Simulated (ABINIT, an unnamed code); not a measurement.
CaF2 (Fluorite), treated twice.

```xyz
3
Lattice="0.0000 2.7310 2.7310 2.7310 0.0000 2.7310 2.7310 2.7310 0.0000" Properties=species:S:1:pos:R:3 pbc="T T T"
Ca    0.0000    0.0000    0.0000
F     1.3655    1.3655    1.3655
F     4.0965    4.0965    4.0965
```

The cell and positions come from the Crystallography Open Database and are kept as given unless a step says otherwise.

The first (ABINIT, G0W0 on PBE, norm-conserving files, 6×6×6 mesh, 161 bands, screening to 212.2 eV, Godby-Needs plasmon pole) moved the gap on the mesh from 7.33 eV to 10.34 eV.

What gap does the second give (ABINIT, G0W0 on PBE, norm-conserving files, 6×6×6 mesh, 161 bands, screening to 212.2 eV, contour deformation)?

10.32 eV, that is −0.02 eV from the first. These two treatments agree here; that need not hold for other pole counts or grids.

In the G0W0 run levels were corrected at 2 k points alone, so a gap called «on the mesh» is the least over those, and an edge elsewhere would be missed.

Measured cost of this study's runs, whether or not they are used above (ABINIT, PBE, CaF2, 3 atoms, k-mesh 6×6×6, cutoff 36 Ha), all on 4 MPI ranks of Intel Xeon Platinum 8259CL at 2.50GHz (Skylake/Cascade Lake), shared host:

| run | bands | screening cutoff | frequencies | wall time |
| --- | --- | --- | --- | --- |
| SCF | – | – | – | 22 s |
| states at fixed density | 385 | – | – | 2 min |
| screening | 161 | 7.8 Ha | plasmon pole | 11 min |
| G0W0 self-energy | 161 | 7.8 Ha | plasmon pole | 75 s |
| screening | 161 | 7.8 Ha | – | 29 min |
| G0W0 self-energy | 161 | 7.8 Ha | contour deformation | 54 s |

Each time is that of one step. Some steps read the files of earlier runs, which need not all be listed here.

[Paths, hosts, dates, memory and timing lines, banners, echoed tables and standing remarks are left out of the program output.]

[Logs are printed without paths, hosts, clocks, repeated set-up lines and the standing remarks that a program may print on its own settings, such as how far it seeks lower states.]

[Runs of the session that timed out or met a known fault of the program may be left out.]

[Hosts, paths, dates, database ids (printed as entryN), source tags and the programs' standing remarks are cut or masked in the printed files.]

[G0W0 gaps are taken among the corrected bands and points alone; a level outside them can change the order at an edge.]

[Where the unnamed code stands beside ABINIT at settings called matched, ABINIT's density can come from a denser mesh and the files from another edition; pairs whose starting gaps differed by over 0.03 eV were left out, so agreement reads better than it is.]
